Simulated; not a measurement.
**O_P in BP (F-43m), charge 0**

Wanted: the geometry of O_P at charge 0 in BP (F-43m), and the states that it brings. We take a cell of 54 host atoms with 1 P taken out and 1 O put in.

Program: an electronic-structure code. Level of theory: plane-wave PAW DFT, r2SCAN; relaxation and single points of a defect supercell. Results are calculated unless marked as measured.

### Step 1. Set-up

The cell holds 54 atoms: 27 B, 26 P and 1 O. Cell: a = 9.623 Å, b = 9.623 Å, c = 9.623 Å, α = 60.0°, β = 60.0°, γ = 60.0°. It derives from BP (space group F-43m). Nearest the centre at fractional (0.250, 0.583, 0.583): O10 at 0.00 Å, B35 at 1.96 Å, B29 at 1.96 Å, B17 at 1.96 Å, B33 at 1.96 Å, P28 at 3.21 Å, P14 at 3.21 Å, P6 at 3.21 Å.

As a file:

```xyz
54
Lattice="0.0000 6.8046 6.8046 6.8046 0.0000 6.8046 6.8046 6.8046 0.0000" Properties=species:S:1:pos:R:3 pbc="T T T"
B     0.0000    0.0000    0.0000
P     3.4023    3.4023    3.4023
B     2.2682    2.2682    0.0000
P     5.6705    5.6705    3.4023
B     4.5364    4.5364    0.0000
P     7.9386    7.9386    3.4023
B     2.2682    0.0000    2.2682
P     5.6705    3.4023    5.6705
B     4.5364    2.2682    2.2682
O     7.9386    5.6705    5.6705
B     6.8046    4.5364    2.2682
P    10.2068    7.9386    5.6705
B     4.5364    0.0000    4.5364
P     7.9386    3.4023    7.9386
B     6.8046    2.2682    4.5364
P    10.2068    5.6705    7.9386
B     9.0727    4.5364    4.5364
P    12.4750    7.9386    7.9386
B     0.0000    2.2682    2.2682
P     3.4023    5.6705    5.6705
B     2.2682    4.5364    2.2682
P     5.6705    7.9386    5.6705
B     4.5364    6.8046    2.2682
P     7.9386   10.2068    5.6705
B     2.2682    2.2682    4.5364
P     5.6705    5.6705    7.9386
B     4.5364    4.5364    4.5364
P     7.9386    7.9386    7.9386
B     6.8046    6.8046    4.5364
P    10.2068   10.2068    7.9386
B     4.5364    2.2682    6.8046
P     7.9386    5.6705   10.2068
B     6.8046    4.5364    6.8046
P    10.2068    7.9386   10.2068
B     9.0727    6.8046    6.8046
P    12.4750   10.2068   10.2068
B     0.0000    4.5364    4.5364
P     3.4023    7.9386    7.9386
B     2.2682    6.8046    4.5364
P     5.6705   10.2068    7.9386
B     4.5364    9.0727    4.5364
P     7.9386   12.4750    7.9386
B     2.2682    4.5364    6.8046
P     5.6705    7.9386   10.2068
B     4.5364    6.8046    6.8046
P     7.9386   10.2068   10.2068
B     6.8046    9.0727    6.8046
P    10.2068   12.4750   10.2068
B     4.5364    4.5364    9.0727
P     7.9386    7.9386   12.4750
B     6.8046    6.8046    9.0727
P    10.2068   10.2068   12.4750
B     9.0727    9.0727    9.0727
P    12.4750   12.4750   12.4750
```

Known beforehand: the electronic dielectric constant, 9.31, and the static one, 9.42, computed on the host (DFPT, PBEsol, on the r2SCAN cell), and a cell off the functional's own equilibrium shifts the ionic part.

The cell's shortest repeat is 9.6 Å.

The total moment is held at 1 μB.

### Step 2. Relaxing the atoms, r2SCAN

Random displacements of about 0.05 Å break the site symmetry at the start, so that the relaxation can reach a distorted minimum if there is one. Forces are taken on a 2×2×2 shifted mesh. The electron count is odd, so at least one spin is unpaired; this run locks the moment at 1 μB.

The input, q0_M1.relax/input.yaml:

```yaml
crystal:
  lattice:
    - [0.0, 2.26818541, 2.26818541]
    - [2.26818541, 0.0, 2.26818541]
    - [2.26818541, 2.26818541, 0.0]
  atoms:
    - { symbol: B, position: [0.0, 0.0, 0.0] }
    - { symbol: P, position: [0.75, 0.75, 0.75] }
  supercell: [3, 3, 3]
  defects: [{ substitution: { at: 9, symbol: O } }]
basis:
  ecutwfc: 500
  xc_grid: 2
hamiltonian:
  xc: r2scan
  pseudopotentials: { kind: paw, paw: { folder: soft_1 } }
kpoints:
  mp_grid: { grid: [2, 2, 2], shift: [0.5, 0.5, 0.5] }
magnetization:
  spin_polarized: true
  initial_magnetization: 1
  spin_locking: { lock_magnetization: hard }
scf:
  occupations: { method: fixed }
  max_iter: 100
output:
  forces: true
  charged_corrections: { epsilon: 9.31, static_epsilon: 9.42 }
relax:
  f_tol: 0.02
  max_steps: 80
  random_displacement: { amplitude: 0.05, seed: 4666 }
checkpoint:
  write: "../q0_M1.relax.run"
  compress: false
  write_wavefunctions: true
  write_every: 100000
```

Command:

```sh
> dft run input.yaml --threads 4 --pin off --max-ram 7536MiB --backend cpu --events-out ev --progress --plain --runs-dir out
```

Numbers of over 12 decimals in the logs are rounded to 6 here.

What it wrote:

```text
[... repeated set-up lines and file paths are left out, and long positions are rounded to six places ...]
Warning: This run holds its total moment fixed (magnetization.spin_locking.lock_magnetization: hard) and mixes its density by anderson or broyden (scf.mixing.algorithm, typed or taken by auto). [...]
Engine: dft, aarch64-unknown-linux-gnu
Pseudopotentials: kind: paw
Pseudopotential: B, paw, valence charge 3, recommended cutoff 500 eV (meta_gga), soft_1/B.paw
Pseudopotential: P, paw, valence charge 5, recommended cutoff 500 eV (meta_gga), soft_1/P.paw
Pseudopotential: O, paw, valence charge 6, recommended cutoff 500 eV (meta_gga), soft_1/O.paw
Functional definition: r2SCAN
  parameter k0 = 0.174
  parameter k1 = 0.065
  parameter a1 = 4.9479
  exchange = r2scan_x(k0 = k0, k1 = k1, a1 = a1)
  correlation = r2scan_c
Crystal: 54 atoms, lattice volume = 630.129 Å³
Basis set: ecut = 500 eV, 16049 PW (Γ), exchange–correlation on 144×144×144 points (8 copies of the dense FFT grid, shifted against one another)
Bands: 163, of which v1, the nominal top of the filled ones, is band 109 counted from 1 (108 counted from 0)
Symmetry: 1 space group operations
k-points: 4 of 8 (time reversal used)
Non-local potential: B, projectors of the file, l = 0: 2, l = 1: 2, l = 2: 1
Non-local potential: P, projectors of the file, l = 0: 2, l = 1: 2, l = 2: 1
Non-local potential: O, projectors of the file, l = 0: 2, l = 1: 2, l = 2: 1
PAW form: soft (Blöchl's): semilocal exchange-correlation on the pseudo side does not see the compensation charge
PAW frozen core: B, regenerated for the run's functional (the file was generated under x = pbe(κ = 0.804, μ = 0.219515), c = pbe(β = 0.066725))
PAW frozen core: P, regenerated for the run's functional (the file was generated under x = pbe(κ = 0.804, μ = 0.219515), c = pbe(β = 0.066725))
PAW frozen core: O, regenerated for the run's functional (the file was generated under x = pbe(κ = 0.804, μ = 0.219515), c = pbe(β = 0.066725))
PAW one-centre angular grid: B, 302 points (default); XC on 223 of its mesh's 2233 points in the sphere
PAW one-centre angular grid: P, 302 points (default); XC on 160 Gauss nodes
PAW one-centre angular grid: O, 302 points (default); XC on 160 Gauss nodes
Initial density: superposition of atomic densities (chi_scale 0.1, normalization cell, long waves kept (reshape's long-wave potential 0.61 eV rms))
Starting moments: Σ|m| = 1 μB on 54 of 54 sites
Initial wavefunctions: pseudopotential atomic-orbital guess
Functional: x = r2scan, c = r2scan; τ floored in thin density (d = 2e-4 eV/Å³)
SCF iter   1: F=—  HF=-24571.616680 eV  |F-HF|=—  |Δ(HF+E_count)|=         —  Δρ=5.33e-2 (↑5.29e-2 ↓5.33e-2)  dr2=1.02e2  dr2_τ=1.69e0  dr2_m=1.96e-3  M=1.000 μB ∫|m|=1.000 μB  β_m=1.20  ethr=3.10e-3  ⟨swp⟩=6.5  Hψ=5096  notcnv=0  defer=408
preconditioner: auto → Resta (q_TF=auto, 2.284 Å⁻¹)  ε∞=4.5  [insulator: Δε(μ)=0.013 eV  Ē_g=11.650 eV  n_scr=136 (ndim 8)  ℏωp=21.8 eV  f_vac=0.000  ε∞_Penn≈4.5]
spin=Collinear: Resta preconditioning applied to the charge; magnetization (m = ρ↑ − ρ↓) channel mixes plain (no charge-response kernel on spin).
SCF iter   2: F=—  HF=-24558.089174 eV  |F-HF|=—  |Δ(HF+E_count)|=    1.35e1  Δρ=3.02e-2 (↑3.02e-2 ↓3.01e-2)  dr2=2.47e1  dr2_τ=2.56e-1  dr2_m=1.15e-2  M=1.000 μB ∫|m|=1.028 μB  β_m=1.20  ethr=3.10e-3  ⟨swp⟩=4.9  Hψ=2897  notcnv=0  defer=402  κ⁻¹=1.0e0(r=1)
SCF iter   3: F=—  HF=-24555.392630 eV  |F-HF|=—  |Δ(HF+E_count)|=    2.70e0  Δρ=1.97e-2 (↑1.96e-2 ↓1.97e-2)  dr2=9.97e0  dr2_τ=3.87e-2  dr2_m=1.56e-3  M=1.000 μB ∫|m|=1.082 μB  β_m=1.20  ethr=3.10e-3  ⟨swp⟩=2.2  Hψ=2290  notcnv=0  defer=408  κ⁻¹=6.9e-2(r=2)
SCF iter   4: F=—  HF=-24554.134426 eV  |F-HF|=—  |Δ(HF+E_count)|=    1.26e0  Δρ=6.43e-3 (↑6.42e-3 ↓6.43e-3)  dr2=1.06e0  dr2_τ=3.57e-3  dr2_m=6.57e-4  M=1.000 μB ∫|m|=1.181 μB  β_m=1.20  ethr=3.10e-3  ⟨swp⟩=2.6  Hψ=1727  notcnv=0  defer=414  κ⁻¹=5.7e-3(r=3)
SCF iter   5: F=—  HF=-24554.103167 eV  |F-HF|=—  |Δ(HF+E_count)|=   3.13e-2  Δρ=3.14e-3 (↑3.13e-3 ↓3.14e-3)  dr2=2.88e-1  dr2_τ=6.88e-4  dr2_m=1.54e-4  M=1.000 μB ∫|m|=1.149 μB  β_m=1.20  ethr=4.89e-4  ⟨swp⟩=2.0  Hψ=1218  notcnv=0  defer=419  κ⁻¹=1.7e-3(r=4)
SCF iter   6: F=—  HF=-24554.098135 eV  |F-HF|=—  |Δ(HF+E_count)|=   5.03e-3  Δρ=9.48e-4 (↑9.05e-4 ↓9.48e-4)  dr2=1.47e-2  dr2_τ=3.09e-4  dr2_m=9.03e-5  M=1.000 μB ∫|m|=1.134 μB  β_m=1.20  ethr=1.33e-4  ⟨swp⟩=2.8  Hψ=1995  notcnv=0  defer=420  κ⁻¹=4.5e-5(r=5)
SCF iter   7: F=—  HF=-24554.100428 eV  |F-HF|=—  |Δ(HF+E_count)|=   2.29e-3  Δρ=5.92e-4 (↑5.92e-4 ↓5.87e-4)  dr2=5.42e-3  dr2_τ=9.01e-5  dr2_m=8.84e-6  M=1.000 μB ∫|m|=1.153 μB  β_m=1.20  ethr=6.77e-6  ⟨swp⟩=2.5  Hψ=1554  notcnv=0  defer=420  κ⁻¹=3.4e-5(r=6)
SCF iter   8: F=—  HF=-24554.103173 eV  |F-HF|=—  |Δ(HF+E_count)|=   2.74e-3  Δρ=2.17e-4 (↑1.96e-4 ↓2.17e-4)  dr2=6.35e-4  dr2_τ=1.17e-5  dr2_m=7.32e-6  M=1.000 μB ∫|m|=1.167 μB  β_m=1.20  ethr=2.50e-6  ⟨swp⟩=2.0  Hψ=2054  notcnv=0  defer=420  κ⁻¹=2.3e-6(r=7)
SCF iter   9: F=—  HF=-24554.103453 eV  |F-HF|=—  |Δ(HF+E_count)|=   2.80e-4  Δρ=8.89e-5 (↑8.89e-5 ↓8.22e-5)  dr2=1.31e-4  dr2_τ=1.13e-6  dr2_m=1.44e-6  M=1.000 μB ∫|m|=1.160 μB  β_m=1.20  ethr=2.93e-7  ⟨swp⟩=2.0  Hψ=1799  notcnv=0  defer=420  κ⁻¹=1.1e-6(r=8)
SCF iter  10: F=—  HF=-24554.103512 eV  |F-HF|=—  |Δ(HF+E_count)|=   5.94e-5  Δρ=2.12e-5 (↑2.08e-5 ↓2.12e-5)  dr2=9.00e-6  dr2_τ=2.57e-7  dr2_m=4.68e-7  M=1.000 μB ∫|m|=1.158 μB  β_m=1.20  ethr=4.61e-9  ⟨swp⟩=3.9  Hψ=4398  notcnv=0  κ⁻¹=1.3e-6(r=8)
SCF iter  11: F=—  HF=-24554.103512 eV  |F-HF|=—  |Δ(HF+E_count)|=   2.25e-7  Δρ=1.11e-5 (↑9.30e-6 ↓1.11e-5)  dr2=1.74e-6  dr2_τ=8.68e-8  dr2_m=9.35e-8  M=1.000 μB ∫|m|=1.159 μB  β_m=1.20  ethr=4.15e-9  ⟨swp⟩=4.0  Hψ=3408  notcnv=0  κ⁻¹=1.7e-7(r=8)
SCF iter  12: F=-24554.103511 eV  HF=-24554.103512 eV  |F-HF|=7.75e-8  |Δ(HF+E_count)|=   3.08e-7  Δρ=5.13e-6 (↑5.13e-6 ↓4.81e-6)  dr2=4.78e-7  dr2_τ=2.02e-8  dr2_m=7.21e-9  M=1.000 μB ∫|m|=1.159 μB  ethr=8.00e-10  ⟨swp⟩=3.5  Hψ=3076  notcnv=0
SCF 1 converged in 12 iterations: F = -24554.103511 eV  dr2 = 4.78e-7
  greatest PAW one-centre occupation: 0.904 electrons in one spin orbital (limit 2), on the O atom at site 9 (counted from 0), in its partial waves of l = 0
relax step   1: F+E_penalty+E_count = -24554.10351148 eV  Δ(F+E_penalty+E_count) = +0.000e0 eV  max|allowed force component| = 1.766e0 eV/Å  Δτ_max = 0.0000 Å  (12 SCF iters, dr2 threshold 1.00e-5 eV, accepted)
[... the SCF cycles and remarks between the steps are left out from here to the last step ...]
relax step   2: F+E_penalty+E_count = -24555.28342762 eV  Δ(F+E_penalty+E_count) = -1.180e0 eV  max|allowed force component| = 8.423e-1 eV/Å  Δτ_max = 0.0897 Å  (9 SCF iters, dr2 threshold 1.00e-4 eV, accepted)
relax step   3: F+E_penalty+E_count = -24555.74515081 eV  Δ(F+E_penalty+E_count) = -4.617e-1 eV  max|allowed force component| = 7.094e-1 eV/Å  Δτ_max = 0.1466 Å  (9 SCF iters, dr2 threshold 4.43e-5 eV, accepted)
relax step   4: F+E_penalty+E_count = -24556.01845620 eV  Δ(F+E_penalty+E_count) = -2.733e-1 eV  max|allowed force component| = 4.507e-1 eV/Å  Δτ_max = 0.1952 Å  (8 SCF iters, dr2 threshold 1.00e-4 eV, accepted)
relax step   5: F+E_penalty+E_count = -24556.11485045 eV  Δ(F+E_penalty+E_count) = -9.639e-2 eV  max|allowed force component| = 7.928e-2 eV/Å  Δτ_max = 0.0673 Å  (7 SCF iters, dr2 threshold 8.20e-5 eV, accepted)
relax step   6: F+E_penalty+E_count = -24556.11487757 eV  Δ(F+E_penalty+E_count) = -2.712e-5 eV  max|allowed force component| = 1.095e-1 eV/Å  Δτ_max = 0.0198 Å  (9 SCF iters, accepted)
relax step   7: F+E_penalty+E_count = -24556.11682999 eV  Δ(F+E_penalty+E_count) = -1.952e-3 eV  max|allowed force component| = 3.120e-3 eV/Å  Δτ_max = 0.0103 Å  (6 SCF iters, dr2 threshold 7.50e-7 eV, accepted)
iter 1 solved again at ethr=2.93e-10 eV; its pass at ethr=3.10e-3 eV (dr2=6.37e-7 eV) is discarded
SCF iter   1: F=—  HF=-24556.116830 eV  |F-HF|=—  |Δ(HF+E_count)|=         —  Δρ=5.16e-6 (↑5.11e-6 ↓5.16e-6)  dr2=6.37e-7  dr2_τ=6.93e-9  dr2_m=2.63e-9  M=1.000 μB ∫|m|=1.173 μB  β_m=1.20  ethr=2.93e-10  ⟨swp⟩=1.0  Hψ=3072  notcnv=0  defer=417
SCF iter   2: F=—  HF=-24556.116830 eV  |F-HF|=—  |Δ(HF+E_count)|=   8.22e-8  Δρ=3.81e-6 (↑3.81e-6 ↓3.80e-6)  dr2=3.42e-7  dr2_τ=3.49e-9  dr2_m=1.87e-10  M=1.000 μB ∫|m|=1.173 μB  β_m=1.20  ethr=2.93e-10  ⟨swp⟩=1.5  Hψ=933  notcnv=0  defer=417  κ⁻¹=1.0e0(r=1)
SCF iter   3: F=-24556.116830 eV  HF=-24556.116830 eV  |F-HF|=1.78e-8  |Δ(HF+E_count)|=   1.28e-7  Δρ=1.31e-6 (↑1.26e-6 ↓1.31e-6)  dr2=3.96e-8  dr2_τ=5.20e-10  dr2_m=3.10e-10  M=1.000 μB ∫|m|=1.173 μB  ethr=4.61e-11  ⟨swp⟩=2.6  Hψ=3799  notcnv=0
SCF 8 converged in 3 iterations: F = -24556.116830 eV  dr2 = 3.96e-8
relax step   8: F+E_penalty+E_count = -24556.11683018 eV  Δ(F+E_penalty+E_count) = -1.957e-7 eV  max|allowed force component| = 3.050e-3 eV/Å  Δτ_max = 0.0000 Å  (3 SCF iters, accepted)
NSCF: frozen V_eff on 4 k-points
the band table was solved once a step of the walk had ended and its energy, with any forces and stress, was formed, with the checks that follow a solve (8048 applications of the Hamiltonian). They found nothing against the state; [...]
iter 1 solved again at ethr=1.83e-11 eV; its pass at ethr=3.10e-3 eV (dr2=3.96e-8 eV) is discarded
SCF iter   1: F=—  HF=-24556.116830 eV  |F-HF|=—  |Δ(HF+E_count)|=         —  Δρ=1.31e-6 (↑1.26e-6 ↓1.31e-6)  dr2=3.96e-8  dr2_τ=5.19e-10  dr2_m=3.10e-10  M=1.000 μB ∫|m|=1.173 μB  β_m=1.20  ethr=1.83e-11  ⟨swp⟩=1.0  Hψ=3640  notcnv=0
SCF iter   2: F=-24556.116830 eV  HF=-24556.116830 eV  |F-HF|=1.06e-8  |Δ(HF+E_count)|=   9.84e-9  Δρ=9.80e-7 (↑9.60e-7 ↓9.80e-7)  dr2=2.42e-8  dr2_τ=2.24e-10  dr2_m=1.57e-11  M=1.000 μB ∫|m|=1.173 μB  ethr=1.83e-11  ⟨swp⟩=2.5  Hψ=2290  notcnv=0
SCF 9 converged in 2 iterations: F = -24556.116830 eV  dr2 = 2.42e-8
NSCF: frozen V_eff on 4 k-points
the band table was solved once a step of the walk had ended and its energy, with any forces and stress, was formed, with the checks that follow a solve (4941 applications of the Hamiltonian). They found nothing against the state; [...]
SCF converged after 2 iterations
Stability not checked: this state was not tested for a lower state beside it, because the mixer in use, unlike msr1, does not test its closes by its own steps (another_mixer; see scf.mixing.algorithm and scf.lower_state_search)
Magnetization: 1.0000 μB (109.0000 up, 108.0000 down)
Absolute magnetization: 1.1758 μB (∫|ρ↑−ρ↓|, with the PAW one-centre terms)
Spin contamination: 0.0091 ħ² per cell (⟨S²⟩ above its minimum at these occupations)
Per-site moments (μB) at R_I (Å): [(0.00135047, 0.809961), (-9.165183451291327e-5, 0.808265), (0.000441189, 0.805574), [... 51 left out ...]
Free energy (F): -24556.116830 eV
Harris-Foulkes:  -24556.116830 eV  (|F-HF|=1.06e-8)
Internal energy: -24556.116830 eV  (E = F + TS)
E sigma→0 (E₀):  -24556.116830 eV
Fermi energy:    9.567811 (↑ 9.567811, ↓ 8.717784) eV
--- Per-component energies (eV) ---
  E_band       = 454.065899
  E_kinetic    = 3341.934794
  E_local      = -2073.723749  (includes V_loc(G=0)·N_el)
  E_nonlocal   = 1069.500649
  E_hartree    = 630.818652
  E_xc         = -2736.643109
  E_vxc        = -2970.257597  (∫ρ·V_xc dr)
  E_paw        = -17029.361099  (= ΣΔE_a)
  E_vpaw       = -311.899456  (= ΣTr[D̂ρ^β])
  E_aug_tail   = 0.000272  (compensation charges beyond the density's cutoff)
  E_vtau       = 136.873360  (kinetic-family band-sum trace: ∫τ·v_τ [+ j·A + Jᵃ·Aᵃ] dr)
  E_ewald      = -7755.751460
  E_core_change = -2.891780  (= ΣΔE_core)
  E_smearing   = -0.000000  (= −TS)
  E_closure    = -0.000000  (closes the sum)
  Σ components = -24556.116830   (vs F -24556.116830, Δ=0.00e0)
--- Forces (eV/Å), atoms counted from 1 ---
  atom   1  B     -0.00043620    -0.00029994    -0.00043105
  atom   2  P     -0.00003223    -0.00059921    -0.00017841
  [... 5 atoms left out ...]
  atom   8  P      0.00213941     0.00219633     0.00207841
  [... 1 atom left out ...]
  atom  10  O     -0.00244835    -0.00214710    -0.00132801
  [... 3 atoms left out ...]
  atom  14  P     -0.00074110    -0.00020466    -0.00119050
  [... 1 atom left out ...]
  atom  16  P     -0.00300242    -0.00183618    -0.00303501
  atom  17  B     -0.00082958     0.00213034     0.00057954
  [... 4 atoms left out ...]
  atom  22  P     -0.00044421    -0.00125716    -0.00128361
  [... 3 atoms left out ...]
  atom  26  P     -0.00060269    -0.00025361    -0.00123233
  [... 2 atoms left out ...]
  atom  29  B      0.00195583    -0.00136613     0.00184577
  [... 3 atoms left out ...]
  atom  33  B      0.00129541     0.00233012    -0.00179978
  [... 1 atom left out ...]
  atom  35  B      0.00055367     0.00031297     0.00042027
  [... 19 atoms left out ...]
  max |Σ_I F_I| component: 2.15e-3 eV/Å
--- Band table (eV; the first three rows and the last of 8) ---
  k-point 0 ↑: bands = ["-13.0060", "-6.9853", "-5.9725", "-5.3884", [... 155 left out ...] "15.4716", "15.6793", "15.6793", "16.1150"]
  k-point 1 ↑: bands = ["-13.0059", "-6.6619", "-6.3293", "-5.9502", [... 155 left out ...] "15.3794", "15.4851", "15.5263", "15.6385"]
  [... further k-points left out ...]
--- Relaxed structure (8 steps of the walk, 8 accepted, 0 SCFs on fresh bases) ---
  F+E_penalty+E_count = -24556.11683018 eV   max|allowed force component| = 3.050e-3 eV/Å
  atoms:
    - { symbol: B, position: [-0.000361, 0.000302, 0.000276] }
    - { symbol: P, position: [0.248963, 0.249126, 0.249098] }
    [... 5 atoms left out ...]
    - { symbol: P, position: [0.247361, 0.581501, 0.252774] }
    [... 1 atom left out ...]
    - { symbol: O, position: [0.231872, 0.566024, 0.565999] }
    [... 3 atoms left out ...]
    - { symbol: P, position: [0.247568, 0.911380, 0.258327] }
    [... 1 atom left out ...]
    - { symbol: P, position: [0.250882, 0.918564, 0.584994] }
    - { symbol: B, position: [0.023850, 0.652936, 0.652893] }
    [... 4 atoms left out ...]
    - { symbol: P, position: [0.577237, 0.258357, 0.581682] }
    [... 3 atoms left out ...]
    - { symbol: P, position: [0.577231, 0.581713, 0.258331] }
    [... 2 atoms left out ...]
    - { symbol: B, position: [0.318794, 0.357971, 0.652910] }
    [... 3 atoms left out ...]
    - { symbol: B, position: [0.318790, 0.652946, 0.357946] }
    [... 1 atom left out ...]
    - { symbol: B, position: [0.344996, 0.679138, 0.679107] }
    [... 19 atoms left out ...]
```

Wall time 9 min (4 threads of Arm Neoverse V1, shared host); peak memory 3.6 GiB.

Step by step:

| step | energy less that of the first step (eV) | largest force component (eV/Å) |
| --- | --- | --- |
| 1 | 0.0000 | 1.7663 |
| 2 | -1.1799 | 0.8423 |
| 3 | -1.6416 | 0.7094 |
| 4 | -1.9149 | 0.4507 |
| 5 | -2.0113 | 0.0793 |
| 6 | -2.0114 | 0.1095 |
| 7 | -2.0133 | 0.0031 |
| 8 | -2.0133 | 0.0031 |

The atoms that moved most (Å, from the sites as typed, ahead of the random displacement, the mean shift of all atoms taken out):

| atom | dx | dy | dz | length |
| --- | --- | --- | --- | --- |
| O10 | -0.238 | -0.238 | -0.238 | 0.413 |
| B35 | 0.167 | 0.167 | 0.167 | 0.289 |
| B17 | -0.190 | 0.071 | 0.072 | 0.215 |
| B29 | 0.071 | -0.190 | 0.071 | 0.215 |
| B33 | 0.072 | 0.071 | -0.190 | 0.215 |
| P26 | 0.043 | 0.018 | -0.050 | 0.068 |
| P52 | -0.050 | 0.043 | 0.018 | 0.068 |
| P48 | -0.050 | 0.018 | 0.043 | 0.068 |

The largest force component ends at 0.0031 eV/Å, within the tolerance of 0.02 eV/Å. The energy fell by 2.01 eV, counted from the randomly displaced start.

Neighbours of O10 at the end:

| atom | distance (Å) |
| --- | --- |
| B17 | 1.660 |
| B29 | 1.661 |
| B33 | 1.661 |
| B35 | 2.666 |
| P46 | 2.873 |
| P8 | 2.873 |
| P4 | 2.873 |
| P48 | 3.170 |
| P52 | 3.170 |
| P6 | 3.170 |
| P26 | 3.170 |
| P14 | 3.170 |
| P22 | 3.170 |

(Continued in part 2 of 2.)

[Logs are printed without paths, hosts, clocks, repeated set-up lines and the standing remarks that a program may print on its own settings, such as how far it seeks lower states.]

[Hosts, paths, dates, database ids (printed as entryN), source tags and the programs' standing remarks are cut or masked in the printed files.]

[A defect's name tells the site on which it was built; relaxed atoms can leave that site.]

[For some hosts the program warned that the k-mesh of the response run may be too coarse for force constants and the static dielectric constant; such warnings are not shown here.]
